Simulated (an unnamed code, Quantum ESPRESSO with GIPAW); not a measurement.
# Na3YCl6: NMR parameters from first principles, part 2 of 2

Wanted: NMR shieldings and quadrupolar couplings for each site of Na3YCl6.

Quantum ESPRESSO with GIPAW; PBEsol.

So far. Step 3 (GIPAW: job nmr): Y, Na(1) and Na(2) sit on cubic site symmetry, where the tensor must be isotropic. An axis of order three or more runs through Cl, so two principal values coincide and the skew is ±1. In this run the largest span is that of Cl (site symmetry 4mm), with principal values 629.6, 629.6 and 911.5 ppm.

### 4. Electric field gradients

Level of this step: DFT, PBEsol, plane-wave PAW, default files, scalar-relativistic, field gradients (unnamed code).

35Cl has a quadrupole moment, which couples to the field gradient and broadens the lines. The gradient is a property of the ground-state density and needs no response; it is taken from a second code that counts the whole PAW charge. C_Q = eQV_zz/h, with Q = -0.08112 barn for 35Cl.

This step: DFT, PBEsol, plane-wave PAW, default files (PAW set soft_2), scalar-relativistic, field gradients (unnamed code), on the same atoms.

Input file input.yaml:

```yaml
crystal:
  lattice:
    - [0.0, 5.2309340089, 5.2309340089]
    - [5.2309340089, 0.0, 5.2309340089]
    - [5.2309340089, 5.2309340089, 0.0]
  atoms:
    - { symbol: "Y", position: [0.0, 0.0, 0.0] }
    - { symbol: Cl, position: [0.7529887294, 0.7529887294, 0.2470112706] }
    - { symbol: Cl, position: [0.7529887294, 0.2470112706, 0.7529887294] }
    - { symbol: Cl, position: [0.2470112706, 0.7529887294, 0.2470112706] }
    - { symbol: Cl, position: [0.2470112706, 0.7529887294, 0.7529887294] }
    - { symbol: Cl, position: [0.2470112706, 0.2470112706, 0.7529887294] }
    - { symbol: Cl, position: [0.7529887294, 0.2470112706, 0.2470112706] }
    - { symbol: Na, position: [0.5, 0.5, 0.5] }
    - { symbol: Na, position: [0.25, 0.25, 0.25] }
    - { symbol: Na, position: [0.75, 0.75, 0.75] }
kpoints:
  mp_grid: { grid: [3, 3, 3] }
scf:
  occupations: { method: fixed }
hamiltonian:
  xc: pbesol
output:
  forces: false
  stress: false
  efg: { quadrupole_moments_barn: { Cl: -0.08112, Na: 0.104 } }
  write_density: true
  write_potential: true
  elf: true
  volumetric_format: npy
```

On the command line:

```bash
> dft run input.yaml --threads 4 --pin off --max-ram 8192MiB --backend cpu --events-out ev --progress --plain --runs-dir out
```

The program printed:

```text
[... set-up, SCF cycles and energies left out ...]
--- PAW observables at the nuclei: V_zz in 10²¹ V/m², potentials from the cell's mean, atoms counted from 1 ---
  atom   1  Y  V_zz =    +0.000000   η = 0.0000   by run symmetry: forbidden
  atom   2  Cl V_zz =    +2.315922   η = 0.0000   by run symmetry: allowed   C_q = -4.5426 MHz
  atom   3  Cl V_zz =    +2.315922   η = 0.0000   by run symmetry: allowed   C_q = -4.5426 MHz
  atom   4  Cl V_zz =    +2.315922   η = 0.0000   by run symmetry: allowed   C_q = -4.5426 MHz
  atom   5  Cl V_zz =    +2.315922   η = 0.0000   by run symmetry: allowed   C_q = -4.5426 MHz
  atom   6  Cl V_zz =    +2.315922   η = 0.0000   by run symmetry: allowed   C_q = -4.5426 MHz
  atom   7  Cl V_zz =    +2.315922   η = 0.0000   by run symmetry: allowed   C_q = -4.5426 MHz
  atom   8  Na V_zz =    +0.000000   η = 0.0000   by run symmetry: forbidden   C_q = +0.0000 MHz
  atom   9  Na V_zz =    -0.000000   η = 0.0000   by run symmetry: forbidden   C_q = -0.0000 MHz
  atom  10  Na V_zz =    -0.000000   η = 0.0000   by run symmetry: forbidden   C_q = -0.0000 MHz
--- Band table (eV) ---
  k-point 0: bands = ["-49.7875", "-49.7875", "-47.6164", "-39.2634", "-21.8470", "-21.8470", "-21.8470", "-21.8468", "-21.8468", "-21.8468", "-19.7244", "-19.7244", "-19.7244", "-19.4284", "-19.4284", "-19.4284", "-12.1660", "-11.7207", "-11.7207", "-11.6195", "-11.6195", "-11.6195", "-2.0332", "-1.0986", "-1.0986", "-1.0986", "-0.8998", "-0.8998", "-0.8998", "-0.6844", "-0.6844", "0.3080", "0.3080", "0.3080", "0.5988", "0.5988", "0.5988", "0.9180", "0.9180", "0.9180", "4.8096", "5.8355", "6.0237", "6.0237", "6.0237", "8.6260", "8.8274", "8.8274", "9.0212", "9.0212"]
  k-point 1: bands = ["-49.7875", "-49.7875", "-47.6164", "-39.2634", "-21.8469", "-21.8469", "-21.8469", "-21.8468", "-21.8468", "-21.8468", "-19.7242", "-19.7241", "-19.7241", "-19.4290", "-19.4287", "-19.4287", "-12.0626", "-11.7627", "-11.7627", "-11.7375", "-11.5764", "-11.5764", "-1.6958", "-1.0954", "-1.0650", "-1.0650", "-0.9091", "-0.8231", "-0.8231", "-0.4324", "-0.4324", "-0.0661", "0.0392", "0.0392", "0.4412", "0.5596", "0.5596", "0.6793", "0.6793", "0.7593", "5.5386", "6.1297", "6.2515", "6.2515", "6.3336", "8.1724", "8.5373", "8.5373", "9.0220", "9.0569"]
  k-point 2: bands = ["-49.7875", "-49.7875", "-47.6164", "-39.2634", "-21.8470", "-21.8470", "-21.8470", "-21.8468", "-21.8467", "-21.8467", "-19.7245", "-19.7245", "-19.7242", "-19.4289", "-19.4284", "-19.4284", "-12.0537", "-11.8401", "-11.7171", "-11.6243", "-11.6243", "-11.6209", "-1.7144", "-1.2137", "-1.1525", "-0.7625", "-0.7625", "-0.6905", "-0.6210", "-0.6210", "-0.3639", "-0.0688", "0.0368", "0.0368", "0.1954", "0.4304", "0.4304", "0.5319", "0.5319", "0.9118", "5.8236", "6.0660", "6.4066", "6.4066", "6.5370", "7.6807", "8.0938", "8.5759", "8.5759", "8.9036"]
  k-point 3: bands = ["-49.7875", "-49.7875", "-47.6164", "-39.2634", "-21.8470", "-21.8469", "-21.8469", "-21.8468", "-21.8468", "-21.8467", "-19.7245", "-19.7242", "-19.7242", "-19.4289", "-19.4287", "-19.4285", "-11.9795", "-11.8900", "-11.7619", "-11.6457", "-11.6297", "-11.5778", "-1.4870", "-1.3298", "-0.9907", "-0.9137", "-0.8227", "-0.6211", "-0.6012", "-0.5134", "-0.3223", "-0.0012", "0.0432", "0.0609", "0.0877", "0.1195", "0.3977", "0.5383", "0.5413", "0.7136", "6.1626", "6.3436", "6.4694", "6.5261", "6.6417", "7.5819", "8.0722", "8.4539", "8.4889", "8.7038"]

[the lines on potentials at the nuclei are left out]
```

It took 0.82 s on 4 threads of AMD EPYC 9R45, shared host; peak memory 0.69 GiB; 2.1 s of CPU time.

The same from gipaw.x, job efg, which warns that it leaves out the neighbours' augmentation charge. V_zz in 10²¹ V/m²:

```
site  unnamed  gipaw.x  η_Q, first  η_Q, second
  Cl   2.316    2.072        0.00         0.00
```

Among gradients over 0.05 the ratio is farthest from one on Cl, by 11 %; the first column is used below.

Among nuclei of half-integer spin the second-order effect is largest for 35Cl on Cl (spin 3/2, C_Q -4.54 MHz): at 9.4 T it moves the centre of gravity of the MAS line by -335 ppm from δ_iso, and by a quarter of that at twice the field, by δ_Q = −(3/40)(C_Q/ν0)²(1 + η²/3)[I(I+1) − 3/4]/[I²(2I−1)²] × 10⁶ ppm with ν0 = 39.3 MHz.

### 5. Sites, surroundings and shifts

Spectra are read against a reference compound, and shifts rise as shieldings fall. A slope other than one corrects for the functional's tendency to overstate or understate differences of shielding.

Reference lines, from the same functional and files: 23Na: δ = (539.3 − σ), zero at aqueous Na+, fitted to 4 measured values, from Na2Si2O5, NaCl, NaF and NaI, with a scatter of 2.1 ppm r.m.s., on σ without the shape term; 35Cl: δ = (909.6 − σ) / 1.084, zero at aqueous Cl-, fitted to 5 measured values, from AlCl3, CuCl, KCl, LiCl and NaCl, with a scatter of 4.3 ppm r.m.s., with σ taken with the shape term of a sphere (7.5 ppm here). Kinds of site that fitted badly were split off after the misses were seen, so the scatter is that of the points kept. Sites of another kind, or outside the range of a line, get no shift.

Covalently bonded atoms count as neighbours within 1.18 times the sum of their radii. Otherwise a cation's neighbours lie within 1.2 times its shortest bond (1.3 for large cations, each anion's radius taken off where they differ), and an anion's are the cations that count it.

```
 site  atom no.  atoms in cell   surroundings     bonds (Å)  δ_iso (ppm)  C_Q (MHz)   η_Q
    Y         1              1           YCl6         2.584            -          -     -
   Cl         2              6  bound to YNa5  2.58 to 3.70        164.7      -4.54  0.00
Na(1)         8              1          NaCl6         2.647         16.5       0.00  0.00
Na(2)         9              2         NaCl12         3.699            -       0.00  0.00
```

By surroundings the Na shieldings are 6-coordinate: 522.8; 12-coordinate: 600.1 ppm.

Simulated spectrum: 23Na fast MAS, 9.4 T (105.9 MHz), lines broadened by 1.1 ppm; the axis counts ppm from the isotropic position of Na(2), as −Δσ; rigid lattice, with dipolar and J couplings and satellite transitions left out.

```tsv
offset (ppm)	intensity
84.8	0.00
81.9	0.00
79.1	0.01
77.3	0.50
76.2	0.05
73.5	0.00
70.7	0.00
67.8	0.00
65.2	0.00
62.3	0.00
59.5	0.00
56.8	0.00
53.9	0.00
51.1	0.00
48.2	0.00
45.6	0.00
42.7	0.00
39.8	0.00
37.2	0.00
34.3	0.00
31.5	0.00
28.8	0.00
26.0	0.00
23.1	0.00
20.2	0.00
17.6	0.00
14.7	0.00
11.9	0.00
9.2	0.00
6.4	0.00
3.5	0.01
0.9	0.21
0.0	1.00
-2.0	0.02
-4.9	0.00
-7.5	0.00
```

Most prominent maxima (ppm: height): 77.3: 0.50, 0.0: 1.00.

Simulated spectrum: 35Cl static powder, 9.4 T (39.3 MHz), central transition to second order, lines broadened by 38 ppm; rigid lattice, with dipolar and J couplings and satellite transitions left out.

δ (ppm), intensity and a bar:
```
     1106       0.00 
     1033       0.00 
      960       0.01 
      888       0.42 #############
      865       0.71 #####################
      821       0.41 ############
      748       0.27 ########
      675       0.22 #######
      608       0.19 ######
      535       0.17 #####
      462       0.16 #####
      395       0.15 #####
      323       0.14 ####
      250       0.14 ####
      177       0.13 ####
      110       0.13 ####
       37       0.13 ####
      -36       0.17 #####
     -103       0.18 #####
     -175       0.18 #####
     -248       0.19 ######
     -315       0.19 ######
     -388       0.20 ######
     -461       0.21 ######
     -534       0.22 ######
     -601       0.23 #######
     -673       0.25 #######
     -746       0.28 ########
     -813       0.32 #########
     -886       0.39 ############
     -959       0.61 ##################
     -998       1.00 ##############################
    -1026       0.43 #############
    -1099       0.01 
    -1171       0.00 
    -1239       0.00
```

Most prominent maxima (ppm: height): 865: 0.71, -998: 1.00.

### 6. Results

```json
{
  "23Na shielding without shape term": "522.8, 600.1 ppm",
  "35Cl shift": "164.7 ppm",
  "35Cl size of C_Q": "4.54 MHz",
  "89Y shielding without shape term": "2016.5 ppm"
}
```

What this shows: 23Na has 2 sites, in the ratio 1:2: Na(1) (NaCl6) at a shielding of 522.8 and Na(2) (NaCl12) at a shielding of 600.1 ppm, shape term left out. A shift needs a reference, δ = σ_ref − σ, fixed on measured compounds; these shieldings lie outside the range that the measured compounds cover for Na(2), so shieldings are compared here. 35Cl has one site (bound to YNa5), with isotropic shift 164.7 ppm and C_Q -4.54 MHz. No sound run at another cutoff or mesh is at hand, so convergence rests on the f-sum rule and on experience with these files. The scalar-relativistic files are used with non-relativistic response operators, which weighs most on the heavy atoms' own shieldings. This build of gipaw.x prints that it is not audited and that its numbers are no references by themselves. It also reports spline_ps as false although the input sets it; why was not traced. Without spin-orbit coupling, gradients at and beside the heavy atoms are unsure.

[Banner, clock, file and message-heading lines were taken out of the pw.x and gipaw.x logs.]

[Logs are printed without paths, hosts, clocks, repeated set-up lines and the standing remarks that a program may print on its own settings, such as how far it seeks lower states.]

[Hosts, paths, dates, database ids (printed as entryN), source tags and the programs' standing remarks are cut or masked in the printed files.]

[Where no reference line passes its bar on scatter, no shift is given, so a measured shift of this compound may stand uncompared.]

[This study's Quantum ESPRESSO runs used a patched development version (8.0dev).]
